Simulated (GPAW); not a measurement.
# Bulk plasmon energy and dispersion of hypothetical cubic GaSb₃ from its valence-electron density

## Problem

GaSb₃ in space group Fm-3m, with four atoms in the primitive cell, is a hypothetical compound. Its atoms occupy the sites of a body-centred cubic lattice in an ordered pattern. If a film of it were grown, electron energy-loss spectroscopy would be a quick way to examine it, and the strongest feature at low loss would be the bulk plasmon. A microscopist would want to know beforehand where to look for this peak and how far it shifts when electrons are collected at larger scattering angles, that is, at larger momentum transfer ħq.

The estimate treats the s and p valence electrons as free. The filled d shells are not counted. The cell and the constants are listed below, together with some particulars of a fuller calculation used for comparison. Starting structures of one or more of the runs came from the Materials Project.

| quantity | symbol | value | unit | origin |
| --- | --- | --- | --- | --- |
| volume of the cell | V | 103.8 | Å³ | from the cell |
| valence electrons in the cell: 3 Sb × 5 + 1 Ga × 3 (filled d shells not counted) | N | 18 | – | counted from the periodic table |
| origin of the cell | cell | relaxed in a database (semilocal DFT) | – | structure |
| k-point mesh of the calculation | k | 8×8×8 | – | setting of the run |
| cutoff for local fields | E_LF | 80 | eV | setting of the run |
| broadening | η | 0.2 | eV | setting of the run |
| smallest momentum transfer computed | q_1 | 0.1823 | 1/Å | set by the mesh and the cell |
| larger momentum transfer, same direction | q_2 | 0.7293 | 1/Å | set by the mesh and the cell |
| highest computed band above the Fermi level | E_top | 23.1 | eV | computed [1] |
| width of the computed loss peak at six tenths of its height | w | 2.7 | eV | computed [1] |

[1] Computed: GPAW 26.7.0, DFT, LDA, plane-wave PAW (GPAW data sets), scalar-relativistic, linear-response TDDFT, finite momentum transfer.

Constants: ħ^2/2m_0 = 3.81 eV Å²; e^2/4πε_0 = 14.4 eV Å; a_B = 0.52918 Å.

(a) Find the condition for a peak in the loss function of free electrons, and from it the plasmon energy at q = 0. In which direction do interband transitions move the peak?

(b) Expand the Lindhard function for small q and obtain the dispersion coefficient α.

(c) Find the plasmon energy at q₁ and its rise between q₁ and q₂.

(d) Up to what wavenumber does the plasmon remain distinct from electron-hole pairs, and does q₂ lie below that limit?

## Solution

### Free electrons and the zero of ε

A free electron in a field E exp(−iωt) obeys −mω²x = −eE, so x = eE/(mω²). The polarisation of n electrons per volume is P = −nex, and ε = 1 + P/(ε₀E) gives

ε(ω) = 1 − ω_p²/ω², with ω_p² = ne²/(ε₀m)

With a small damping rate γ, ω² is replaced by ω(ω + iγ), and the loss function becomes

−Im(1/ε) = ω_p²γω / [(ω² − ω_p²)² + γ²ω²]

For weak damping this peaks at ω = ω_p, where ε vanishes.

Interband transitions can be represented by oscillators of frequency ω_j and strength f_j, with Σf_j = 1:

ε(ω) = 1 − ω_p² Σ f_j/(ω² − ω_j²)

At the free-electron plasma frequency this equals

ε(ω_p) = −Σ f_j ω_j²/(ω_p² − ω_j²)

Between resonances ε rises with ω. Transitions below the plasmon make ε(ω_p) negative and push the zero up; transitions above it make ε(ω_p) positive and pull the zero down. Filled d shells that absorb above the plasmon also pull it down through their polarisation.

### The plasma energy

The density is

n = N/V = 18/103.8 = 0.1734 Å⁻³

In units of eV and Å, the plasma energy follows from

(ħω_p)² = 4πn (e²/4πε₀)(ħ²/m) = 8πn (e²/4πε₀)(ħ²/2m)

ħω_p = √(8π × 0.1734 × 14.4 × 3.81) = √(4.358 × 14.4 × 3.81) = 15.46 eV

The units under the root are Å⁻³ · eV Å · eV Å² = eV², as they should be.

The radius of the sphere holding one electron, in Bohr radii, is

r_s = (3/4πn)^(1/3)/a_B = 1.377^(1/3)/0.52918 = 2.10

This is near the dense end of the range of simple metals, roughly 2 to 6.

### Dispersion from the Lindhard function

In the random-phase approximation (RPA), independent electrons respond to the total potential. With occupied states inside the Fermi sphere,

ε(q,ω) = 1 − (e²/ε₀q²) · 2∫ d³k/(2π)³ · 2Δ/[(ħω)² − Δ²]

Δ = ħ²q²/2m + ħ²k·q/m

For Δ ≪ ħω the integrand expands as

2Δ/[(ħω)² − Δ²] ≈ 2Δ/(ħω)² + 2Δ³/(ħω)⁴

Averages over the sphere are needed. The term linear in k·q vanishes, so

⟨Δ⟩ = ħ²q²/2m

The mean of k² is ∫k⁴dk/∫k²dk = (3/5)k_F², and one third of it belongs to the direction of q. With v_F = ħk_F/m,

⟨(ħ²k·q/m)²⟩ = ħ²q²v_F²/5

To order q⁴, the cube therefore averages to

⟨Δ³⟩ ≈ 3 · (ħ²q²/2m) · (ħ²q²v_F²/5)

Since 2∫d³k/(2π)³ over the sphere is n,

ε(q,ω) ≈ 1 − (ω_p²/ω²)[1 + (3/5)v_F²q²/ω²]

Setting ε = 0, and replacing ω by ω_p in the small term, gives

ω² = ω_p² + (3/5)v_F²q²

Expanding the square root and using v_F² = 2E_F/m,

ħω ≈ ħω_p + α ħ²q²/m, with α = 3E_F/(5ħω_p)

The Fermi sphere holds n = 2 · (4πk_F³/3)/(2π)³ = k_F³/3π², hence

k_F = (3π² × 0.1734)^(1/3) = 1.725 Å⁻¹

E_F = (ħ²/2m)k_F² = 3.81 × 1.725² = 11.34 eV

α = 3 × 11.34/(5 × 15.46) = 0.440

### The plasmon at q₁ and q₂

Because ħ²/m is twice ħ²/2m,

E_pl(q₁) = 15.46 + 0.440 × 2 × 3.81 × 0.1823² = 15.46 + 3.353 × 0.1823² = 15.57 eV

ΔE = 3.353 × (0.7293² − 0.1823²) = 3.353 × 0.4986 = 1.67 eV

### Where electron-hole pairs take over

The highest pair energy at wavenumber q is ħv_Fq + ħ²q²/2m. Equating its first term to ħω_p gives

q_c ≈ ω_p/v_F = ħω_p/(2 · (ħ²/2m) · k_F) = 15.46/(2 × 3.81 × 1.725) = 1.18 Å⁻¹

Two terms have been dropped: ½ħ²q²/m on the pair side and αħ²q²/m on the plasmon side. With α close to ½ they nearly cancel, so the simple estimate holds well within this model.

Thus q₂ lies below the limit. It is not deep in the small-q region, however: the expansion parameter (q₂/q_c)² is roughly 0.4.

### Comparison with a calculation using the crystal's bands

The reference is an RPA loss function with local fields, built on LDA bands. It is a computed spectrum, not a measured one, and its maximum is read after Gaussian smoothing.

| quantity | by hand | reference | unit | hand value less reference |
| --- | --- | --- | --- | --- |
| plasmon energy at the smallest q, against the maximum of the smoothed loss function (RPA with local fields) | 15.57 | 15.7 (a) | eV | −0.13 (−0.8 %) |
| rise from q₁ to q₂, against the shift of the smoothed loss maximum | 1.67 | 2.0 (a) | eV | −0.330 |

(a) Full calculation, as in [1].

The peak is 2.7 eV wide at six tenths of its height, and a maximum that broad is fixed only to a fraction of its width. One tenth of the width is already about 0.3 eV. The difference at q₁ is smaller than this. The difference in the rise is about as large, and the rise depends on two such maxima. Both results count as agreement; the larger computed rise does not establish a departure from free-electron dispersion.

The agreement at q₁ shows that the net interband shift is small. It does not show that the upward and downward shifts are small separately. Nor does it test the effect of the Ga 3d shell, which the full calculation keeps in the frozen core; the Sb 4d shells are included there.

The free-electron model gives no peak width below q_c, whereas in a crystal the plasmon can decay through interband transitions at any q. The model also fails for solids whose main absorption lies close to the plasmon energy. Both calculations of the dispersion omit the exchange-correlation kernel, which lowers α in real solids, so a measured rise would probably be smaller than the one from the full calculation.

### The limiting input

The cell volume limits the accuracy. The electron count is fixed once the d shells are set aside, but the volume comes from a semilocal DFT relaxation, which may be wrong by a few percent, and a hypothetical compound has no measured volume to correct it. The plasma energy scales as

ħω_p ∝ (N/V)^(1/2)

A volume 3 % larger would lower the plasmon by about 1.5 %, or roughly 0.2 eV. The comparison cannot reveal such an error, because both calculations use the same cell.

The dispersion is much less sensitive. Since E_F ∝ n^(2/3) and ħω_p ∝ n^(1/2), α varies only as n^(1/6).

Measured cost of this study's runs, whether or not they are used above (GPAW, LDA, GaSb3, 4 atoms, cutoff 450 eV), on shared hosts:

| run | k-mesh | local-field cutoff | hardware | wall time |
| --- | --- | --- | --- | --- |
| SCF | 5×5×5 | – | 1 thread of Arm Neoverse V2 | 12 s |
| states at fixed density | 8×8×8 | – | 1 thread of Arm Neoverse V1 | 4.7 min |
| states at fixed density | 8×8×8 | – | 1 thread of Arm Neoverse V2 | 1.8 min |
| dielectric function | 8×8×8 | 80 eV | 1 thread of Arm Neoverse V2 | 24 s |
| loss spectrum | 8×8×8 | 80 eV | 1 thread of Arm Neoverse V1 | 4.7 min |

Each time is that of one step. Some steps read the files of earlier runs, which need not all be listed here.
